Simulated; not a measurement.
**What do other settings change for ThSiO4 (I4_1/amd) (192 atoms)?**

The cell holds 192 atoms: 32 Th, 32 Si and 128 O. Cell: a = 14.296 Å, b = 14.296 Å, c = 12.618 Å, α = 90.0°, β = 90.0°, γ = 90.0°. It derives from ThSiO4 (I4_1/amd), repeated 2×2×2. ThSiO4, space group I4_1/amd, structure from the Crystallography Open Database, 2 x 2 x 2 conventional cells; every coordinate displaced by a Gaussian of 0.02 Å.

Geometry: as built.

Reference run: Kohn-Sham DFT, PBE, PAW (set soft_2), plane waves, cutoff 420 eV, Γ point, fermi-dirac smearing of 0.05 eV.

| Item | Value |
| --- | --- |
| r.m.s. force component | 4.01 eV/Å |
| pressure | 19.9 GPa |
| gap (highest filled to lowest empty level) | 3.737 eV |
| SCF cycles | 9 |
| time | 6.7 s on 1 × NVIDIA H100 80GB HBM3 with 6 threads of AMD EPYC 7R13 (Zen 3), shared host |

Variants, in no order:
A. charge +1 (smearing 0.025 eV, spin polarised)
B. functional RPBE
C. support functions low
D. cutoff 350 eV

Q: Order the variants from the smallest to the largest r.m.s. change of the forces.

C, D, A, B.

| variant | Δ force, r.m.s. (meV/Å) | share of r.m.s. force (%) |
| --- | --- | --- |
| C. support functions low | 1.42 | 0.0354 |
| D. cutoff 350 eV | 6.65 | 0.166 |
| A. charge +1 (smearing 0.025 eV, spin polarised) | 37.2 | 0.927 |
| B. functional RPBE | 92.7 | 2.31 |

[Hosts, paths, dates, database ids (printed as entryN), source tags and the programs' standing remarks are cut or masked in the printed files.]
